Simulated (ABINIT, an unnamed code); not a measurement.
# SnSe2 (P-3m1): one start, several treatments of the self-energy

Wanted: the gap of SnSe2 (P-3m1) under several approximations, with cost.

Calculated with ABINIT 10.8.3; PBE and many-body steps on it, plane waves.

**What was measured.**

- Gap 1.21 ± 0.04 eV: quasiparticle gap from STS band edges on large flat area; scanning tunneling spectroscopy, log dI/dV edge fit; 77.6 K; bulk crystal (n-type SnSe2 region of partially converted crystal) (“Lateral heterostructures formed by thermally converting n-type SnSe2 to p-type SnSe”, 2018, arxiv:1804.01202).

- Gap 1 eV: indirect gap from optical absorption (approximate); optical absorption; bulk crystal (quoted in “Lateral heterostructures formed by thermally converting n-type SnSe2 to p-type SnSe”, 2018, arxiv:1804.01202).

- Gap 1.207 eV: direct band-edge excitonic transition; piezoreflectance; 300 K; bulk crystal (CVT-grown single crystal) (“Temperature Dependent Excitonic Transition Energy and Enhanced Electron-Phonon Coupling in Layered Ternary SnS2-xSex Semiconductors with Fully Tunable Stoichiometry”, 2021, pmc:8069899).

### Step 1. The structure

Symmetry: P-3m1, No. 164, trigonal system. Conventional cell: a = 3.811 Å, b = 3.811 Å, c = 6.136 Å, α = 90.00°, β = 90.00°, γ = 120.00°. Nearest to Sn lie 6 Se at 2.68 Å. Se has 3 Sn at 2.68 Å nearest. Farther neighbours and most contacts between anions are not listed.

The cell and positions come from the Crystallography Open Database and are kept as given unless a step says otherwise.

### Step 2. Empty states on the mesh, 3×3×2 mesh, 582 bands

This step: ABINIT 10.8.3; DFT, PBE, plane waves, norm-conserving pseudopotentials.

The sums over transitions need many empty states on a uniform mesh; this step solves for them.

The input, run.abi:

```
acell 3*1.0 Angstrom
rprim 
  3.810999999987 0.000000000003 0.000000000000
  -1.905499999996 3.300422813810 0.000000000000
  0.000000000000 0.000000000000 6.136000000000
ntypat 2
znucl 50 34
natom 3
typat 1 2 2
xred 
  0.000000000000 0.000000000000 0.000000000000
  0.333333333333 0.666666666667 0.249000000000
  0.666666666667 0.333333333333 0.751000000000
pp_dirpath "pseudos"
pseudos "Sn.upf, Se.upf"
ecut 48
ngkpt 3 3 2
nshiftk 1
shiftk 0 0 0
kptopt 1
chksymbreak 0
iscf -2
irdden 1
istwfk *1
nband 582
nbdbuf 52
tolwfr 1e-09
nstep 60
prtvol 0
indata_prefix "in"
outdata_prefix "out"
tmpdata_prefix "tmp"
```

On the command line:

```console
OMP_NUM_THREADS=1 mpirun -n 4 abinit run.abi > log
```

Numbers of over 12 decimals in the logs are rounded to 6 here.

The program printed:

```text
.Version 10.8.3 of ABINIT. v10.8.2 released Aug 2026.

 Symmetries : space group P-3 m 1 (#164); Bravais hP (primitive hexag.)
[... echo of the input left out ...]
== DATASET  1 ==================================================================
-   mpi_nproc: 4, omp_nthreads: 1 (-1 if OMP is not activated)

--- !DatasetInfo
iteration_state: {dtset: 1, }
dimensions: {natom: 3, nkpt: 6, mband: 582, nsppol: 1, nspinor: 1, nspden: 1, mpw: 8305, }
cutoff_energies: {ecut:  48.0, pawecutdg:  -1.0, }
[...]
7.39836    7.39837    7.42082    7.42083    7.44429    7.44429    7.47015    7.49919
   7.51970    7.52100    7.52111    7.53902    7.53989    7.55459    7.55527    7.55979
   7.56268    7.56476    7.58445    7.61740    7.61889    7.63468
 prteigrs : prtvol=0 or 1, do not print more k-points.

== END DATASET(S) ==============================================================
================================================================================

 -outvars: echo values of variables after computation  --------
            nband         582
             nkpt           6
          spgroup         164
 [... the other variables as echoed above ...]

 Calculation completed.
```

Elapsed: 14 min, on 4 MPI ranks of Arm Neoverse V1, shared host; peak memory 0.89 GiB; 57 min of CPU time.

Numbers from this step:

| Quantity | Value |
| --- | --- |
| gap | 1.100 eV |
| k of the valence top | 0, 0, 0 |
| k of the conduction bottom | 0, 0, 0 |
| least direct gap | 1.100 eV |
| k points computed | 6 |
| lowest point of the top converged band, above the valence top | 186.9134 eV |

On this mesh the gap is 1.100 eV.

The density comes from a self-consistent run that is not shown.

### Step 3. Screening, 3×3×2 mesh, 237 bands, screening to 176.9 eV

The RPA dielectric matrix is built and inverted for each q.

This step: RPA screening on PBE, plane waves, norm-conserving pseudopotentials.

run.abi: that of step 2 with these lines changed.

```diff
@@ -21,10 +21,11 @@
 chksymbreak 0
-iscf -2
-irdden 1
 istwfk *1
-nband 582
-nbdbuf 52
-tolwfr 1e-09
-nstep 60
-prtvol 0
+occopt 1
+irdwfk 1
+optdriver 3
+nband 237
+ecuteps 6.5
+inclvkb 2
+awtr 1
+symchi 1
 indata_prefix "in"
```

The program printed:

```text
.Version 10.8.3 of ABINIT. v10.8.2 released Aug 2026.

 Symmetries : space group P-3 m 1 (#164); Bravais hP (primitive hexag.)
[... echo of the input left out ...]
== DATASET  1 ==================================================================
-   mpi_nproc: 4, omp_nthreads: 1 (-1 if OMP is not activated)

--- !DatasetInfo
iteration_state: {dtset: 1, }
dimensions: {natom: 3, nkpt: 6, mband: 237, nsppol: 1, nspinor: 1, nspden: 1, mpw: 8305, }
cutoff_energies: {ecut:  48.0, pawecutdg:  -1.0, }
electrons: {nelect:   7.00000000E+01, charge:   0.00000000E+00, occopt:   1.00000000E+00, tsmear:   1.00000000E-02, }

 SCREENING: Calculation of the susceptibility and dielectric matrices

 Based on a program developped by R.W. Godby, V. Olevano, G. Onida, and L. Reining.
 Incorporated in ABINIT by V. Olevano, G.-M. Rignanese, and M. Torrent.
.Using double precision arithmetic ; gwpc =  8

[... cell and pseudopotentials left out ...]
--------------------------------------------------------------------------------

 ==== K-mesh for the wavefunctions ====
 Number of points in the irreducible wedge :     6
[... list of points left out ...]
 Together with 12 symmetry operations and time-reversal symmetry
 yields    18 points in the full Brillouin Zone.

 ==== Q-mesh for the screening function ====
 Number of points in the irreducible wedge :     6
[... list of points left out ...]
 Together with 12 symmetry operations and time-reversal symmetry
 yields    18 points in the full Brillouin Zone.

 setmesh: FFT mesh size selected  =    27x   27x   50
          total number of points  =        36450

 vcoul_init : cutoff-mode = AUXILIARY_FUNCTION
 q-points for optical limit:   1
     1)      0.000010    0.000020    0.000030

- screening: taking advantage of time-reversal symmetry
- Maximum band index for partially occupied states nbvw = 35
- Remaining bands to be divided among processors   nbcw = 202
- Number of bands treated by each node ~50

 Number of electrons calculated from density =   70.0000; Expected =   70.0000
 average of density, n =  0.134403
 r_s =    1.2111
 omega_plasma =   35.3638 [eV]

 calculating chi0 at frequencies [eV] :
  1    0.000000E+00    0.000000E+00
  2    0.000000E+00    3.536384E+01

--------------------------------------------------------------------------------
  q-point number  1        q = ( 0.000000, 0.000000, 0.000000) [r.l.u.]
--------------------------------------------------------------------------------
[... chi0 elements left out ...]
 For q-point:  0.000010 0.000020 0.000030
  dielectric constant =  19.5683
  dielectric constant without local fields =  22.2856

  Average fulfillment of the sum rule on Im[epsilon] for q-point    1 :     51.59  [%]
[... wings left out ...]
  q-point number  2        q = ( 0.333333, 0.000000, 0.000000) [r.l.u.]
--------------------------------------------------------------------------------
[... chi0 elements left out ...]
  Average fulfillment of the sum rule on Im[epsilon] for q-point    2 :     54.41  [%]

 [... 4 further q-points ...]
```

Wall time 2.3 min (4 MPI ranks); peak memory 1.8 GiB; 9.3 min of CPU time.

This step gave:

| Property | Result |
| --- | --- |
| ε∞ with local fields, on this mesh, along the program's q direction | 19.57 |
| the same without local fields | 22.29 |
| plasma frequency | 35.36 eV |
| plane waves in the screening matrix | 391 |

Local fields lower ε∞ by 12 %. On a Γ-centred mesh this coarse the value itself is usually too large, while a short band sum pulls it down.

### Step 4. G0W0, Godby-Needs plasmon pole

The self-energy is evaluated for the states that the input lists, and the levels follow from it, in one-shot runs by the linearised quasiparticle equation.

This step: G0W0 on PBE, plane waves, norm-conserving pseudopotentials.

run.abi: that of step 3 with these lines changed.

```diff
@@ -24,8 +24,15 @@
 irdwfk 1
-optdriver 3
+optdriver 4
 nband 237
+gwcalctyp 0
+ecutsigx 48
+symsigma 1
+nkptgw 1
+kptgw 
+  0.0000000000 0.0000000000 0.0000000000
+bdgw 
+  33 37
 ecuteps 6.5
-inclvkb 2
-awtr 1
-symchi 1
+irdscr 1
+ppmodel 1
 indata_prefix "in"
```

The program printed:

```text
.Version 10.8.3 of ABINIT. v10.8.2 released Aug 2026.

 Symmetries : space group P-3 m 1 (#164); Bravais hP (primitive hexag.)
[... echo of the input left out ...]
== DATASET  1 ==================================================================
-   mpi_nproc: 4, omp_nthreads: 1 (-1 if OMP is not activated)

--- !DatasetInfo
iteration_state: {dtset: 1, }
dimensions: {natom: 3, nkpt: 6, mband: 237, nsppol: 1, nspinor: 1, nspden: 1, mpw: 8305, }
cutoff_energies: {ecut:  48.0, pawecutdg:  -1.0, }
electrons: {nelect:   7.00000000E+01, charge:   0.00000000E+00, occopt:   1.00000000E+00, tsmear:   1.00000000E-02, }

 SIGMA: Calculation of the GW corrections

 Based on a program developped by R.W. Godby, V. Olevano, G. Onida, and L. Reining.
 Incorporated in ABINIT by V. Olevano, G.-M. Rignanese, and M. Torrent.
.Using double precision arithmetic ; gwpc =  8

[... cell and pseudopotentials left out ...]
--------------------------------------------------------------------------------

 ==== K-mesh for the wavefunctions ====
 Number of points in the irreducible wedge :     6
[... list of points left out ...]
 Together with 12 symmetry operations and time-reversal symmetry
 yields    18 points in the full Brillouin Zone.

 ==== Q-mesh for screening function ====
 Number of points in the irreducible wedge :     6
[... list of points left out ...]
 Together with 12 symmetry operations and time-reversal symmetry
 yields    18 points in the full Brillouin Zone.

 vcoul_init : cutoff-mode = AUXILIARY_FUNCTION
 q-points for optical limit:   1
     1)      0.000010    0.000020    0.000030
 setmesh: FFT mesh size selected  =    40x   40x   75
          total number of points  =       120000

 Number of electrons calculated from density =   70.0000; Expected =   70.0000
 average of density, n =  0.134403
 r_s =    1.2111
 omega_plasma =   35.3638 [eV]

 === KS Band Gaps ===
  >>>> For spin  1
   Minimum direct gap =   1.0998 [eV], located at k-point      :   0.0000  0.0000  0.0000
   Fundamental gap    =   1.0998 [eV], Top of valence bands at :   0.0000  0.0000  0.0000
                                       Bottom of conduction at :   0.0000  0.0000  0.0000
 SIGMA fundamental parameters:
 PLASMON POLE MODEL  1
 number of plane-waves for SigmaX                 8305
 number of plane-waves for SigmaC and W            391
 number of plane-waves for wavefunctions          8305
 number of bands                                   237
 number of independent spin polarizations            1
 number of spinorial components                      1
 number of k-points in IBZ                           6
 number of q-points in IBZ                           6
 number of symmetry operations                      12
 number of k-points in BZ                           18
 number of q-points in BZ                           18
 number of frequencies for dSigma/dE                 9
 frequency step for dSigma/dE [eV]                0.25
 number of omega for Sigma on real axis              0
 max omega for Sigma on real axis  [eV]           0.00
 zcut for avoiding poles [eV]                     0.10

 EPSILON^-1 parameters (SCR file):
 dimension of the eps^-1 matrix on file            391
 dimension of the eps^-1 matrix used               391
 number of plane-waves for wavefunctions          8305
 number of bands                                   237
 number of q-points in IBZ                           6
 number of frequencies                               2
 number of real frequencies                          1
 number of imag frequencies                          1

 matrix elements of self-energy operator (all in [eV])

 Perturbative Calculation

--- !SelfEnergy_ee
iteration_state: {dtset: 1, }
kpoint     : [   0.000,    0.000,    0.000, ]
spin       : 1
KS_gap     :    1.100
QP_gap     :    1.701
Delta_QP_KS:    0.601
data: !SigmaeeData |
     Band     E0 <VxcDFT>   SigX SigC(E0)      Z dSigC/dE  Sig(E)    E-E0       E
       33   5.249 -14.622 -16.811   1.734   0.789  -0.268 -14.981  -0.359   4.890
       34   5.249 -14.622 -16.811   1.734   0.789  -0.268 -14.981  -0.359   4.890
       35   5.637 -14.683 -16.739   1.591   0.792  -0.263 -15.051  -0.368   5.269
       36   6.737 -13.871 -10.050  -3.534   0.809  -0.237 -13.639   0.233   6.969
       37   8.603 -11.502  -7.047  -4.289   0.814  -0.229 -11.368   0.135   8.738

== END DATASET(S) ==============================================================
================================================================================

 -outvars: echo values of variables after computation  --------
           etotal      0.0000000000E+00
            nband         237
             nkpt           6
          spgroup         164
 [... the other variables as echoed above ...]

 Calculation completed.
```

Wall time 18 s (4 MPI ranks); peak memory 1.4 GiB.

This step gave:

```yaml
g0w0_gap_on_the_points_computed: 1.700 eV
starting_gap_on_the_mesh: 1.100 eV
k_of_the_valence_top: 0, 0, 0
k_of_the_conduction_bottom: 0, 0, 0
z_at_the_valence_top: 0.792
z_at_the_conduction_bottom: 0.809
least_direct_g0w0_gap_on_the_computed_points: 1.700 eV
```

The gap on the mesh goes from 1.10 eV to 1.70 eV, a correction of +0.60 eV.

### Step 5. G0W0, von der Linden-Horsch plasmon pole

run.abi: that of step 4 with these lines changed.

```diff
@@ -36,3 +36,3 @@
 irdscr 1
-ppmodel 1
+ppmodel 3
 indata_prefix "in"
```

The program printed:

```text
.Version 10.8.3 of ABINIT. v10.8.2 released Aug 2026.

 Symmetries : space group P-3 m 1 (#164); Bravais hP (primitive hexag.)
[... echo of the input left out ...]
== DATASET  1 ==================================================================
-   mpi_nproc: 4, omp_nthreads: 1 (-1 if OMP is not activated)

--- !DatasetInfo
iteration_state: {dtset: 1, }
dimensions: {natom: 3, nkpt: 6, mband: 237, nsppol: 1, nspinor: 1, nspden: 1, mpw: 8305, }
cutoff_energies: {ecut:  48.0, pawecutdg:  -1.0, }
electrons: {nelect:   7.00000000E+01, charge:   0.00000000E+00, occopt:   1.00000000E+00, tsmear:   1.00000000E-02, }

 SIGMA: Calculation of the GW corrections

 Based on a program developped by R.W. Godby, V. Olevano, G. Onida, and L. Reining.
 Incorporated in ABINIT by V. Olevano, G.-M. Rignanese, and M. Torrent.
.Using double precision arithmetic ; gwpc =  8

[... cell and pseudopotentials left out ...]
--------------------------------------------------------------------------------

 ==== K-mesh for the wavefunctions ====
 Number of points in the irreducible wedge :     6
[... list of points left out ...]
 Together with 12 symmetry operations and time-reversal symmetry
 yields    18 points in the full Brillouin Zone.

 ==== Q-mesh for screening function ====
 Number of points in the irreducible wedge :     6
[... list of points left out ...]
 Together with 12 symmetry operations and time-reversal symmetry
 yields    18 points in the full Brillouin Zone.

 vcoul_init : cutoff-mode = AUXILIARY_FUNCTION
 q-points for optical limit:   1
     1)      0.000010    0.000020    0.000030
 setmesh: FFT mesh size selected  =    40x   40x   75
          total number of points  =       120000

 Number of electrons calculated from density =   70.0000; Expected =   70.0000
[...]
number of q-points in IBZ                           6
 number of symmetry operations                      12
 number of k-points in BZ                           18
 number of q-points in BZ                           18
 number of frequencies for dSigma/dE                 9
 frequency step for dSigma/dE [eV]                0.25
 number of omega for Sigma on real axis              0
 max omega for Sigma on real axis  [eV]           0.00
 zcut for avoiding poles [eV]                     0.10

 EPSILON^-1 parameters (SCR file):
 dimension of the eps^-1 matrix on file            391
 dimension of the eps^-1 matrix used               391
 number of plane-waves for wavefunctions          8305
 number of bands                                   237
 number of q-points in IBZ                           6
 number of frequencies                               2
 number of real frequencies                          1
 number of imag frequencies                          1

 matrix elements of self-energy operator (all in [eV])

 Perturbative Calculation

--- !SelfEnergy_ee
iteration_state: {dtset: 1, }
kpoint     : [   0.000,    0.000,    0.000, ]
spin       : 1
KS_gap     :    1.100
QP_gap     :    1.791
Delta_QP_KS:    0.691
data: !SigmaeeData |
     Band     E0 <VxcDFT>   SigX SigC(E0)      Z dSigC/dE  Sig(E)    E-E0       E
       33   5.249 -14.622 -16.811   1.022   0.867  -0.153 -15.635  -1.013   4.237
       34   5.249 -14.622 -16.811   1.022   0.867  -0.153 -15.635  -1.013   4.237
       35   5.637 -14.683 -16.739   0.883   0.868  -0.152 -15.700  -1.017   4.620
       36   6.737 -13.871 -10.050  -4.192   0.881  -0.135 -14.198  -0.326   6.410
       37   8.603 -11.502  -7.047  -4.945   0.889  -0.125 -11.938  -0.436   8.167

== END DATASET(S) ==============================================================
================================================================================

 -outvars: echo values of variables after computation  --------
           etotal      0.0000000000E+00
            nband         237
             nkpt           6
          spgroup         164
 [... the other variables as echoed above ...]

 Calculation completed.
```

It took 10 s on 4 MPI ranks; peak memory 1.2 GiB.

Numbers from this step:

```
G0W0 gap on the points computed              : 1.79 eV
starting gap on the mesh                     : 1.100 eV
k of the valence top                         : 0, 0, 0
k of the conduction bottom                   : 0, 0, 0
Z at the valence top                         : 0.868
Z at the conduction bottom                   : 0.881
least direct G0W0 gap on the computed points : 1.79 eV
```

Against G0W0 in ABINIT (3×3×2 mesh, 237 bands, screening to 176.9 eV, Godby-Needs plasmon pole), the gap moves by +0.090 eV.

### Step 6. G0W0, Engel-Farid plasmon pole

run.abi: that of step 5 with these lines changed.

```diff
@@ -36,3 +36,3 @@
 irdscr 1
-ppmodel 3
+ppmodel 4
 indata_prefix "in"
```

The program printed:

```text
.Version 10.8.3 of ABINIT. v10.8.2 released Aug 2026.

 Symmetries : space group P-3 m 1 (#164); Bravais hP (primitive hexag.)
[... echo of the input left out ...]
== DATASET  1 ==================================================================
-   mpi_nproc: 4, omp_nthreads: 1 (-1 if OMP is not activated)

--- !DatasetInfo
iteration_state: {dtset: 1, }
dimensions: {natom: 3, nkpt: 6, mband: 237, nsppol: 1, nspinor: 1, nspden: 1, mpw: 8305, }
cutoff_energies: {ecut:  48.0, pawecutdg:  -1.0, }
[...]
35   5.637 -14.683 -16.739   1.323   0.788  -0.270 -15.260  -0.577   5.059
       36   6.737 -13.871 -10.050  -3.840   0.810  -0.234 -13.886  -0.015   6.722
       37   8.603 -11.502  -7.047  -4.498   0.815  -0.226 -11.537  -0.035   8.568

== END DATASET(S) ==============================================================
================================================================================

 -outvars: echo values of variables after computation  --------
           etotal      0.0000000000E+00
            nband         237
             nkpt           6
          spgroup         164
 [... the other variables as echoed above ...]

 Calculation completed.
```

Elapsed: 10 s, on 4 MPI ranks; peak memory 1.3 GiB; 40 s of CPU time.

Numbers from this step:

| Item | Value |
| --- | --- |
| G0W0 gap on the points computed | 1.663 eV |
| starting gap on the mesh | 1.100 eV |
| k of the valence top | 0, 0, 0 |
| k of the conduction bottom | 0, 0, 0 |
| least direct G0W0 gap on the computed points | 1.663 eV |

Against G0W0 in ABINIT (3×3×2 mesh, 237 bands, screening to 176.9 eV, Godby-Needs plasmon pole), the gap moves by −0.037 eV.

(Continued in part 2 of 2.)

[Paths, hosts, dates, memory and timing lines, banners, echoed tables and standing remarks are left out of the program output.]

[Logs are printed without paths, hosts, clocks, repeated set-up lines and the standing remarks that a program may print on its own settings, such as how far it seeks lower states.]

[Runs of the session that timed out or met a known fault of the program may be left out.]

[Hosts, paths, dates, database ids (printed as entryN), source tags and the programs' standing remarks are cut or masked in the printed files.]

[G0W0 gaps are taken among the corrected bands and points alone; a level outside them can change the order at an edge.]

[Where the unnamed code stands beside ABINIT at settings called matched, ABINIT's density can come from a denser mesh and the files from another edition; pairs whose starting gaps differed by over 0.03 eV were left out, so agreement reads better than it is.]
